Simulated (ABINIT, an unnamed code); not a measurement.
# Quasiparticle gap of Cu2O (Cuprite) in ABINIT

Aim: the G0W0 gap of Cu2O (Cuprite) on LDA, step by step.

Method: LDA and many-body steps on it, plane waves, in ABINIT 10.8.3.

The database entry behind the starting cell differs from later determinations by our own check (0.1 to 0.3 % short, probably kX units), so it need not match the best structure at ambient conditions.

In doubt: a PseudoDojo file used here is known to give poor structures and forces, which bears on pressures, cells, forces and phonons.

## Step 1: The structure

It takes space group Pn-3m (No. 224, cubic). Conventional cell: a = 4.260 Å, b = 4.260 Å, c = 4.260 Å, α = 90.00°, β = 90.00°, γ = 90.00°. Nearest to Cu lie 2 O at 1.84 Å. Nearest to O lie 4 Cu at 1.84 Å. Farther neighbours and most contacts between anions are not listed.

The cell and positions come from the Crystallography Open Database and are kept as given unless a step says otherwise.

## Step 2: Ground state

This step: ABINIT 10.8.3; DFT, LDA, plane waves, norm-conserving pseudopotentials.

The ground-state density comes first.

Contents of run.abi:

```
acell 3*1.0 Angstrom
rprim 
  4.260000000000 0.000000000000 0.000000000000
  0.000000000000 4.260000000000 0.000000000000
  0.000000000000 0.000000000000 4.260000000000
ntypat 2
znucl 29 8
natom 6
typat 1 1 1 1 2 2
xred 
  0.250000000000 0.250000000000 0.250000000000
  0.250000000000 0.750000000000 0.750000000000
  0.750000000000 0.750000000000 0.250000000000
  0.750000000000 0.250000000000 0.750000000000
  0.000000000000 0.000000000000 0.000000000000
  0.500000000000 0.500000000000 0.500000000000
pp_dirpath "pseudos"
pseudos "Cu.upf, O.upf"
ecut 38
ngkpt 6 6 6
nshiftk 1
shiftk 0 0 0
kptopt 1
chksymbreak 0
nband 51
occopt 1
tolvrs 1e-10
nstep 60
prtwf 0
optforces 0
optstress 0
indata_prefix "in"
outdata_prefix "out"
tmpdata_prefix "tmp"
```

Run with:

```
$ OMP_NUM_THREADS=1 mpirun -n 16 abinit run.abi > log
```

Numbers of over 12 decimals in the logs are rounded to 6 here.

Output:

```text
.Version 10.8.3 of ABINIT. v10.8.2 released Aug 2026.

 Symmetries : space group Pn -3 m (#224); Bravais cP (primitive cubic)
================================================================================
 Values of the parameters that define the memory need of the present run
     intxc =       0    ionmov =       0      iscf =       7    lmnmax =       6
     lnmax =       6     mgfft =      48  mpssoang =       3    mqgrid =    3001
     natom =       6  nloc_mem =       1    nspden =       1   nspinor =       1
    nsppol =       1      nsym =      48    n1xccc =    2501    ntypat =       2
    occopt =       1   xclevel =       1
-    mband =          51        mffmem =           1         mkmem =           2
       mpw =        5868          nfft =      110592          nkpt =          20
================================================================================
  Rough estimation (10% accuracy) of disk space for files :
================================================================================

--------------------------------------------------------------------------------
------------- Echo of variables that govern the present computation ------------
--------------------------------------------------------------------------------
 -outvars: echo values of preprocessed input variables --------
            acell      1.8897261259E+00  1.8897261259E+00  1.8897261259E+00 Bohr

      chksymbreak           0
             ecut      3.80000000E+01 Hartree
-          fftalg         312

              ixc       -1012
              kpt      0.00000000E+00  0.00000000E+00  0.00000000E+00
                       1.66666667E-01  0.00000000E+00  0.00000000E+00
                       3.33333333E-01  0.00000000E+00  0.00000000E+00
                       5.00000000E-01  0.00000000E+00  0.00000000E+00
                       1.66666667E-01  1.66666667E-01  0.00000000E+00
                       3.33333333E-01  1.66666667E-01  0.00000000E+00
                       5.00000000E-01  1.66666667E-01  0.00000000E+00
                       3.33333333E-01  3.33333333E-01  0.00000000E+00
                       5.00000000E-01  3.33333333E-01  0.00000000E+00
   [... 9 further rows ...]
                       5.00000000E-01  5.00000000E-01  3.33333333E-01
                       5.00000000E-01  5.00000000E-01  5.00000000E-01
         kptrlatt        6    0    0      0    6    0      0    0    6
          kptrlen      4.83013998E+01
P           mkmem           2
            natom           6
            nband          51
            ngfft          48      48      48
             nkpt          20
            nstep          60
             nsym          48
           ntypat           2
              occ      2.000000  2.000000  2.000000  2.000000  2.000000  2.000000
                       2.000000  2.000000  2.000000  2.000000  2.000000  2.000000
                       2.000000  2.000000  2.000000  2.000000  2.000000  2.000000
                       2.000000  2.000000  2.000000  2.000000  2.000000  2.000000
                       2.000000  2.000000  2.000000  2.000000  2.000000  2.000000
                       2.000000  2.000000  2.000000  2.000000  2.000000  2.000000
                       2.000000  2.000000  2.000000  2.000000  2.000000  2.000000
                       2.000000  2.000000  0.000000  0.000000  0.000000  0.000000
[...]
optforces           0
        optstress           0
            prtwf           0
            rprim      4.2600000000E+00  0.0000000000E+00  0.0000000000E+00
[...]
spgroup         224

           tolvrs      1.00000000E-10

             xred      2.5000000000E-01  2.5000000000E-01  2.5000000000E-01
[...]
znucl       29.00000    8.00000

================================================================================

 chkinp: Checking input parameters for consistency.

================================================================================
== DATASET  1 ==================================================================
-   mpi_nproc: 16, omp_nthreads: 1 (-1 if OMP is not activated)
-    --> not optimal distribution: autoparal keyword recommended in input file <--

--- !DatasetInfo
iteration_state: {dtset: 1, }
dimensions: {natom: 6, nkpt: 20, mband: 51, nsppol: 1, nspinor: 1, nspden: 1, mpw: 5868, }
cutoff_energies: {ecut:  38.0, pawecutdg:  -1.0, }
electrons: {nelect:   8.80000000E+01, charge:   0.00000000E+00, occopt:   1.00000000E+00, tsmear:   1.00000000E-02, }

 Real(R)+Recip(G) space primitive vectors, cartesian coordinates (Bohr,Bohr^-1):
 R(1)=  8.0502333  0.0000000  0.0000000  G(1)=  0.1242200  0.0000000  0.0000000
 R(2)=  0.0000000  8.0502333  0.0000000  G(2)=  0.0000000  0.1242200  0.0000000
 R(3)=  0.0000000  0.0000000  8.0502333  G(3)=  0.0000000  0.0000000  0.1242200
 Unit cell volume ucvol=  5.2170548E+02 bohr^3
 Angles (23,13,12)=  9.00000000E+01  9.00000000E+01  9.00000000E+01 degrees

 getcut: wavevector=  0.0000  0.0000  0.0000  ngfft=  48  48  48
         ecut(hartree)=     38.000   => boxcut(ratio)=   2.14870

--- Pseudopotential description ------------------------------------------------
- Cu Generated using ONCVPSP code by D. R. Hamann
- 29.00000  19.00000  180309                  znucl, zion, pspdat
12 -1012 2 -1 1456                            pspcod,pspxc,lmax,lloc,mmax
     nproj     2     2     2
  pspatm : epsatm=   21.75811831
         --- l  ekb(1:nproj) -->
[...]
pspatm: atomic psp has been read  and splines computed

- O Generated using ONCVPSP code by D. R. Hamann
-  8.00000   6.00000  201201                  znucl, zion, pspdat
12 -1012 2 -1 926                             pspcod,pspxc,lmax,lloc,mmax
     nproj     2     2     1
  pspatm : epsatm=    6.27558587
         --- l  ekb(1:nproj) -->
[...]
2   -1.033686
 pspatm: atomic psp has been read  and splines computed

   8.76336076E+03                                ecore*ucvol(ha*bohr**3)
--------------------------------------------------------------------------------

_setup2: Arith. and geom. avg. npw (full set) are    5836.662    5836.634

================================================================================

--- !BeginCycle
iteration_state: {dtset: 1, }
solver: {iscf: 7, nstep: 60, nline: 4, wfoptalg: 0, }
tolerances: {tolvrs: 1.00E-10, }

     iter   Etot(hartree)      deltaE(h)  residm     vres2
 ETOT  1  -784.14639239281    -7.841E+02 3.259E-01 9.861E+03
 ETOT  2  -782.04299553574     2.103E+00 1.081E-01 2.921E+04
 ETOT  3  -789.81739263727    -7.774E+00 1.300E-01 2.800E+03
 ETOT  4  -790.23134401585    -4.140E-01 4.800E-02 1.651E+03
 ETOT  5  -790.53440186228    -3.031E-01 3.593E-03 6.741E+02
 ETOT  6  -790.73964943487    -2.052E-01 1.744E-03 7.631E+01
 ETOT  7  -790.76195114227    -2.230E-02 7.934E-04 1.218E+01
 ETOT  8  -790.76639522840    -4.444E-03 5.165E-04 2.396E-01
 ETOT  9  -790.76648162720    -8.640E-05 6.415E-04 1.507E-02
 ETOT 10  -790.76648638623    -4.759E-06 3.068E-04 1.041E-03
 ETOT 11  -790.76648674000    -3.538E-07 4.627E-04 3.888E-05
 ETOT 12  -790.76648675207    -1.208E-08 3.666E-04 5.637E-06
 ETOT 13  -790.76648675404    -1.970E-09 4.995E-04 9.629E-08
 ETOT 14  -790.76648675409    -5.059E-11 2.879E-04 7.188E-11

 At SCF step   14       vres2   =  7.19E-11 < tolvrs=  1.00E-10 =>converged.

--- !ResultsGS
iteration_state: {dtset: 1, }
comment   : Summary of ground state results
lattice_vectors:
- [  8.0502333,   0.0000000,   0.0000000, ]
- [  0.0000000,   8.0502333,   0.0000000, ]
- [  0.0000000,   0.0000000,   8.0502333, ]
lattice_lengths: [   8.05023,    8.05023,    8.05023, ]
lattice_angles: [ 90.000,  90.000,  90.000, ] # degrees, (23, 13, 12)
lattice_volume:   5.2170548E+02
convergence: {deltae: -5.059E-11, res2:  7.188E-11, residm:  2.879E-04, diffor:  0.000E+00, }
etotal    :  -7.90766487E+02
entropy   :   0.00000000E+00
fermie    :   2.10374733E-01
cartesian_stress_tensor: null
pressure_GPa: null
xred      :
- [  2.5000E-01,   2.5000E-01,   2.5000E-01, Cu]
- [  2.5000E-01,   7.5000E-01,   7.5000E-01, Cu]
- [  7.5000E-01,   7.5000E-01,   2.5000E-01, Cu]
- [  7.5000E-01,   2.5000E-01,   7.5000E-01, Cu]
- [  0.0000E+00,   0.0000E+00,   0.0000E+00,  O]
- [  5.0000E-01,   5.0000E-01,   5.0000E-01,  O]
cartesian_forces: null
force_length_stats: {min: null, max: null, mean: null, }

 Integrated electronic density in atomic spheres:
 ------------------------------------------------
 Atom  Sphere_radius  Integrated_density
[...]
================================================================================

 ----iterations are completed or convergence reached----

 Mean square residual over all n,k,spin=   57.627E-08; max=  28.793E-05
 reduced coordinates (array xred) for    6 atoms
[...]
0.750000000000      0.750000000000      0.250000000000
       0.750000000000      0.250000000000      0.750000000000
       0.000000000000      0.000000000000      0.000000000000
       0.500000000000      0.500000000000      0.500000000000
 rms dE/dt=  0.0000E+00; max dE/dt=  0.0000E+00; dE/dt below (all hartree)
    1       0.000000000000      0.000000000000      0.000000000000
    2       0.000000000000      0.000000000000      0.000000000000
    3       0.000000000000      0.000000000000      0.000000000000
    4       0.000000000000      0.000000000000      0.000000000000
    5       0.000000000000      0.000000000000      0.000000000000
    6       0.000000000000      0.000000000000      0.000000000000

 cartesian coordinates (angstrom) at end:
    1      1.065000     1.065000     1.065000
    2      1.065000     3.195000     3.195000
    3      3.195000     3.195000     1.065000
    4      3.195000     1.065000     3.195000
    5      0.000000     0.000000     0.000000
    6      2.130000     2.130000     2.130000
 length scales=  1.889726125908  1.889726125908  1.889726125908 bohr
              =  1.000000000000  1.000000000000  1.000000000000 angstroms
 prteigrs : about to open file out_EIG
 Fermi (or HOMO) energy (hartree) =   0.21037   Average Vxc (hartree)=  -0.43992
 Eigenvalues (hartree) for nkpt=  20  k points:
 kpt#   1, nband= 51, wtk=  0.00463, kpt=  0.0000  0.0000  0.0000 (reduced coord)
  -3.87814   -3.87807   -3.87807   -3.87807   -2.33609   -2.33557   -2.33557   -2.33557
  -2.32558   -2.32558   -2.32526   -2.32526   -2.32526   -2.32522   -2.32522   -2.32522
  -0.52083   -0.49142   -0.06064   -0.06064   -0.06064    0.02981    0.03038    0.03038
   0.03038    0.10086    0.10086    0.10394    0.10394    0.10394    0.13859    0.13859
   0.14242    0.14242    0.14242    0.14741    0.14741    0.14741    0.15692    0.15692
   0.15692    0.21037    0.21037    0.21037    0.22904    0.25425    0.25425    0.49766
   0.49766    0.49766    0.54945
 prteigrs : prtvol=0 or 1, do not print more k-points.

--- !EnergyTerms
iteration_state     : {dtset: 1, }
comment             : Components of total free energy in Hartree
kinetic             :  3.70169259122225E+02
hartree             :  2.78384557551548E+02
xc                  : -1.00265602295433E+02
Ewald energy        : -4.50188719933663E+02
psp_core            :  1.67975248079949E+01
local_psp           : -7.65600981421056E+02
non_local_psp       : -1.40062524585709E+02
total_energy        : -7.90766486754093E+02
total_energy_eV     : -2.15178523014430E+04
band_energy         : -8.36920229369771E+01

== END DATASET(S) ==============================================================
================================================================================

 -outvars: echo values of variables after computation  --------
           etotal     -7.9076648675E+02
            nband          51
             nkpt          20
          spgroup         224
 [... the other variables as echoed above ...]

 Calculation completed.
```

Run time: 59 s. Hardware: 16 MPI ranks of Arm Neoverse N1, shared host; peak memory 1.3 GiB.

This step gave:

```yaml
total_energy: -21517.8523 eV
gap: 0.5080 eV
k_of_the_valence_top: 0, 0, 0
k_of_the_conduction_bottom: 0, 0, 0
least_direct_gap: 0.5080 eV
```

The gap is direct, at Γ.

[end of part 1 of 3]

[Paths, hosts, dates, memory and timing lines, banners, echoed tables and standing remarks are left out of the program output.]

[Logs are printed without paths, hosts, clocks, repeated set-up lines and the standing remarks that a program may print on its own settings, such as how far it seeks lower states.]

[Runs of the session that timed out or met a known fault of the program may be left out.]

[Hosts, paths, dates, database ids (printed as entryN), source tags and the programs' standing remarks are cut or masked in the printed files.]

[G0W0 gaps are taken among the corrected bands and points alone; a level outside them can change the order at an edge.]

[Where the unnamed code stands beside ABINIT at settings called matched, ABINIT's density can come from a denser mesh and the files from another edition; pairs whose starting gaps differed by over 0.03 eV were left out, so agreement reads better than it is.]
